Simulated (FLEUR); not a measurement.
# Magnetic state of BeCo from several starts, part 2 of 2

Aim: find out whether BeCo carries moments, and which collinear order costs least.

FLEUR MaX-R8.1; PBE; all-electron FLAPW, Dirac cores, scalar-relativistic bands.

So far. Step 5 (Order 4, typed as antiferro q=(0,0,1/2) +-): It lies 7.22 meV a seeded atom over the first start. Step 6 (Run 5 (no spin polarisation)): It lies 7.24 meV a seeded atom over the first start.

### 7. Another try

An input with a fault is tried, to see how the program answers.

File inp.xml:

```
<?xml version="1.0" encoding="UTF-8" standalone="no"?>
<fleurInput fleurInputVersion="0.39">
   <comment>
      BeCo
   </comment>
   <calculationSetup>
      <cutoffs Kmax="4.0" Gmax="12.0" GmaxXC="12.0" numbands="0"/>
      <scfLoop itmax="60" minDistance="0.00002" maxIterBroyd="15" imix="Anderson" alpha="0.05" precondParam="0.0" spinf="2.0" sdNocoIR="T"/>
      <coreElectrons ctail="T" frcor="F" kcrel="0" coretail_lmax="0"/>
      <xcFunctional name="pbe" relativisticCorrections="F"/>
      <magnetism jspins="2"/>
      <soc l_soc="F" theta="0.0" phi="0.0" spav="F"/>
      <expertModes spex="0" secvar="F"/>
      <geometryOptimization l_f="F" forcealpha="1.0" forcemix="BFGS" epsdisp="0.00001" epsforce="0.00001"/>
      <ldaU l_linMix="F" mixParam="0.05" spinf="1.0"/>
   </calculationSetup>
   <cell>
      <bzIntegration valenceElectrons="17.0" mode="hist" fermiSmearingEnergy="0.00110248">
         <kPointListSelection listName="default-1"/>
         <xi:include xmlns:xi="http://www.w3.org/2001/XInclude" href="kpts.xml"> </xi:include>
      </bzIntegration>
      <xi:include xmlns:xi="http://www.w3.org/2001/XInclude" href="sym.xml"> </xi:include>
      <bulkLattice scale="1.0">
         <bravaisMatrix>
            <row-1>    4.9246262807075993     0.0000000000000000     0.0000000000000000</row-1>
            <row-2>    0.0000000000000000     4.9246262807075993     0.0000000000000000</row-2>
            <row-3>    0.0000000000000000     0.0000000000000000     4.9246262807075993</row-3>
         </bravaisMatrix>
      </bulkLattice>
   </cell>
   <atomSpecies>
      <species name="Beryllium (Be)" element="Be" atomicNumber="4">
         <mtSphere radius="1.5" gridPoints="497" logIncrement="0.02"/>
         <atomicCutoffs lmax="6" lnonsphr="4"/>
         <electronConfig flipSpins="F">
            <coreConfig>(1s1/2)</coreConfig>
            <valenceConfig>(2s1/2)</valenceConfig>
         </electronConfig>
         <energyParameters s="2" p="2" d="3" f="4"/>
      </species>
      <species name="Cobalt (Co2.001" element="Co" atomicNumber="27">
         <mtSphere radius="2.4" gridPoints="793" logIncrement="0.015"/>
         <atomicCutoffs lmax="10" lnonsphr="8"/>
         <electronConfig flipSpins="F">
            <coreConfig>(1s1/2) (2s1/2) (2p1/2) (2p3/2)</coreConfig>
            <valenceConfig>(3s1/2) (3p1/2) (3p3/2) (4s1/2) (3d3/2) (3d5/2)</valenceConfig>
            <stateOccupation state="(3d3/2)" spinUp="1.5005" spinDown="1.2995"/>
            <stateOccupation state="(3d5/2)" spinUp="3.0" spinDown="1.2"/>
         </electronConfig>
         <energyParameters s="4" p="4" d="3" f="4"/>
         <lo type="SCLO" l="0" n="3" eDeriv="0"/>
         <lo type="SCLO" l="1" n="3" eDeriv="0"/>
      </species>
   </atomSpecies>
   <atomGroups>
      <atomGroup species="Beryllium (Be)">
         <relPos label="                   1">.0000000000 .0000000000 .0000000000</relPos>
         <force calculate="T" relaxXYZ="TTT"/>
      </atomGroup>
      <atomGroup species="Cobalt (Co2.001">
         <relPos label="                   2">1.000/2.000 1.000/2.000 1.000/2.000</relPos>
         <force calculate="T" relaxXYZ="TTT"/>
      </atomGroup>
   </atomGroups>
   <output dos="F" band="F" slice="F">
      <bandDOS minEnergy="-.5*Htr" maxEnergy="0.5*Htr" sigma="0.015" storeEVData="T"/>
      <plotting iplot="0" polar="F">
         <plot TwoD="T" vec1="  1.0  0.0  0.0" vec2="  0.0  1.0  0.0" vec3="  0.0  0.0  1.0" zero="  0.0  0.0  0.0" file="plot"/>
      </plotting>
      <moessbauerParams electricFieldGradient="F" isomerShift="F" coreHyperfine="F" valenceHyperfine="F"/>
   </output>
</fleurInput>
```

File crystal.txt:

```
BeCo
&input film=F cartesian=F /
2.60600000000  0.00000000000  0.00000000000
0.00000000000  2.60600000000  0.00000000000
0.00000000000  0.00000000000  2.60600000000
1.8897261246
1.0 1.0 1.0

2
4 0.00000000000  0.00000000000  0.00000000000
27 0.50000000000  0.50000000000  0.50000000000 : 2.001

&kpt div1=10 div2=10 div3=10 gamma=T /
```

Command:

```
$ OMP_NUM_THREADS=1 inpgen -f crystal.txt > inpgen.log  # inp.xml is then edited as shown
$ OMP_NUM_THREADS=1 mpirun -n 4 fleur_MPI > fleur.log
```

It took 2.9 s on 4 MPI ranks of Intel Xeon 6975P-C (Granite Rapids), shared host; peak memory 0.14 GiB.

The run ended with an error.

The program's message: “Starting density not charge neutral”

The fault in the input: two valence electrons too few.

valenceElectrons must match the valence configurations of all atoms.

### 8. Ranking

Free energies are divided by the number of seeded atoms, so that cells of unlike size compare. Wavevectors q in the names are fractions of the primitive cell's reciprocal vectors.

Orders:

| start | final state | typed order kept | energy over the lowest (meV a seeded atom) | largest sphere moment (μB) | net moment (μB a primitive cell) | mesh matched | CPU time (s) |
| --- | --- | --- | --- | --- | --- | --- | --- |
| ferro + | ferromagnetic | yes | 0 | 0.4679 | 0.4351 | yes | 48.15 |
| antiferro q=(1/2,1/2,1/2) +- | non-magnetic | no | 7.245 | 0 | 0 | yes | 134.4 |
| antiferro q=(0,1/2,1/2) +- | non-magnetic | no | 7.244 | 0 | 0 | yes | 261 |
| antiferro q=(0,0,1/2) +- | weak moments in the typed pattern, under 0.15 μB | no | 7.217 | 0.06723 | 0 | yes | 284.6 |
| no spin polarisation | non-magnetic | - | 7.243 | 0 | 0 | yes | 17.55 |

### 9. Spin–orbit coupling, moments along [001]

Spin–orbit coupling ties the spins to the lattice and lets orbital moments form.

A new self-consistent run of the start ferro +, with the moments along z.

File inp.xml:

```
<?xml version="1.0" encoding="UTF-8" standalone="no"?>
<fleurInput fleurInputVersion="0.39">
   <comment>
      BeCo
   </comment>
   <calculationSetup>
      <cutoffs Kmax="4.0" Gmax="12.0" GmaxXC="12.0" numbands="59"/>
      <scfLoop itmax="90" minDistance="0.00002" maxIterBroyd="15" imix="Anderson" alpha="0.05" precondParam="0.0" spinf="2.0" sdNocoIR="T"/>
      <coreElectrons ctail="T" frcor="F" kcrel="0" coretail_lmax="0"/>
      <xcFunctional name="pbe" relativisticCorrections="F"/>
      <magnetism jspins="2"/>
      <soc l_soc="T" theta="0.0" phi="0.0" spav="F"/>
      <expertModes spex="0" secvar="F"/>
      <geometryOptimization l_f="F" forcealpha="1.0" forcemix="BFGS" epsdisp="0.00001" epsforce="0.00001"/>
      <ldaU l_linMix="F" mixParam="0.05" spinf="1.0"/>
   </calculationSetup>
   <cell>
      <bzIntegration valenceElectrons="19.0" mode="hist" fermiSmearingEnergy="0.00110248">
         <kPointListSelection listName="default-1"/>
         <xi:include xmlns:xi="http://www.w3.org/2001/XInclude" href="kpts.xml"> </xi:include>
      </bzIntegration>
      <xi:include xmlns:xi="http://www.w3.org/2001/XInclude" href="sym.xml"> </xi:include>
      <bulkLattice scale="1.0">
         <bravaisMatrix>
            <row-1>    4.9246262807075993     0.0000000000000000     0.0000000000000000</row-1>
            <row-2>    0.0000000000000000     4.9246262807075993     0.0000000000000000</row-2>
            <row-3>    0.0000000000000000     0.0000000000000000     4.9246262807075993</row-3>
         </bravaisMatrix>
      </bulkLattice>
   </cell>
   <atomSpecies>
      <species name="Beryllium (Be)" element="Be" atomicNumber="4">
         <mtSphere radius="1.5" gridPoints="497" logIncrement="0.02"/>
         <atomicCutoffs lmax="6" lnonsphr="4"/>
         <electronConfig flipSpins="F">
            <coreConfig>(1s1/2)</coreConfig>
            <valenceConfig>(2s1/2)</valenceConfig>
         </electronConfig>
         <energyParameters s="2" p="2" d="3" f="4"/>
      </species>
      <species name="Cobalt (Co2.001" element="Co" atomicNumber="27">
         <mtSphere radius="2.4" gridPoints="793" logIncrement="0.015"/>
         <atomicCutoffs lmax="10" lnonsphr="8"/>
         <electronConfig flipSpins="F">
            <coreConfig>(1s1/2) (2s1/2) (2p1/2) (2p3/2)</coreConfig>
            <valenceConfig>(3s1/2) (3p1/2) (3p3/2) (4s1/2) (3d3/2) (3d5/2)</valenceConfig>
            <stateOccupation state="(3d3/2)" spinUp="1.5005" spinDown="1.2995"/>
            <stateOccupation state="(3d5/2)" spinUp="3.0" spinDown="1.2"/>
         </electronConfig>
         <energyParameters s="4" p="4" d="3" f="4"/>
         <lo type="SCLO" l="0" n="3" eDeriv="0"/>
         <lo type="SCLO" l="1" n="3" eDeriv="0"/>
      </species>
   </atomSpecies>
   <atomGroups>
      <atomGroup species="Beryllium (Be)">
         <relPos label="                   1">.0000000000 .0000000000 .0000000000</relPos>
         <force calculate="T" relaxXYZ="TTT"/>
      </atomGroup>
      <atomGroup species="Cobalt (Co2.001">
         <relPos label="                   2">1.000/2.000 1.000/2.000 1.000/2.000</relPos>
         <force calculate="T" relaxXYZ="TTT"/>
      </atomGroup>
   </atomGroups>
   <output dos="F" band="F" slice="F">
      <bandDOS minEnergy="-.5*Htr" maxEnergy="0.5*Htr" sigma="0.015" storeEVData="T"/>
      <plotting iplot="0" polar="F">
         <plot TwoD="T" vec1="  1.0  0.0  0.0" vec2="  0.0  1.0  0.0" vec3="  0.0  0.0  1.0" zero="  0.0  0.0  0.0" file="plot"/>
      </plotting>
      <moessbauerParams electricFieldGradient="F" isomerShift="F" coreHyperfine="F" valenceHyperfine="F"/>
   </output>
</fleurInput>
```

File crystal.txt:

```
BeCo
&input film=F cartesian=F /
2.60600000000  0.00000000000  0.00000000000
0.00000000000  2.60600000000  0.00000000000
0.00000000000  0.00000000000  2.60600000000
1.8897261246
1.0 1.0 1.0

2
4 0.00000000000  0.00000000000  0.00000000000
27 0.50000000000  0.50000000000  0.50000000000 : 2.001

&soc 0.0000000 0.0000000 /
&kpt div1=10 div2=10 div3=10 gamma=T /
```

The job ended after 59 s (4 MPI ranks; peak memory 0.35 GiB; 3.9 min of CPU time).

This step gave:

* free energy: -38321.0106 eV
* program's band gap on this mesh (in a metal only a level spacing): 0 eV
* magnetization: 0.4376 μB
* final state: ferromagnetic
* largest moment: 0.4704 μB
* orbital moment along the spin: 0.03589 μB

Orbital moment in the sphere, along the spin axis by atom:

| atom | orbital moment in the sphere, along the spin axis (μB) |
| --- | --- |
| Be1 | 0.0001 |
| Co2 | 0.0359 |

### 10. What came out

```yaml
lowest_state_found: ferromagnetic (typed ferro +)
largest_site_spin_moment: 0.468 μB
next_finished_state: weak moments in the typed pattern, under 0.15 μB, 7.22 meV a seeded atom higher
energy_gained_by_spin_polarisation: 7.24 meV a seeded atom
orbital_moment_on_the_atom_of_largest_spin_along_its_spin_spin_orbit_run: 0.0359 μB
```

**Reading.** The lowest state found is ferromagnetic, reached from the start ferro +, with moments up to 0.468 μB. Spin polarisation gains little, as in a weak itinerant magnet. 3 starts left the typed pattern (a sign turned, or a seeded moment died or shrank under 0.15 μB), so such an energy belongs to the state reached, not the one typed. On the atom of largest spin the orbital moment is almost quenched. Only 5 starts were tried; other patterns of signs, canted and longer-period orders were not.

[Logs and program files are shortened in this print: banners, set-up blocks, solver, clock and traceback lines can be left out without a mark of their own.]

[Logs are printed without paths, hosts, clocks, repeated set-up lines and the standing remarks that a program may print on its own settings, such as how far it seeks lower states.]

[Hosts, paths, dates, database ids (printed as entryN), source tags and the programs' standing remarks are cut or masked in the printed files.]

[Where a cell is said to come from a database of computed structures, the database is the Materials Project.]
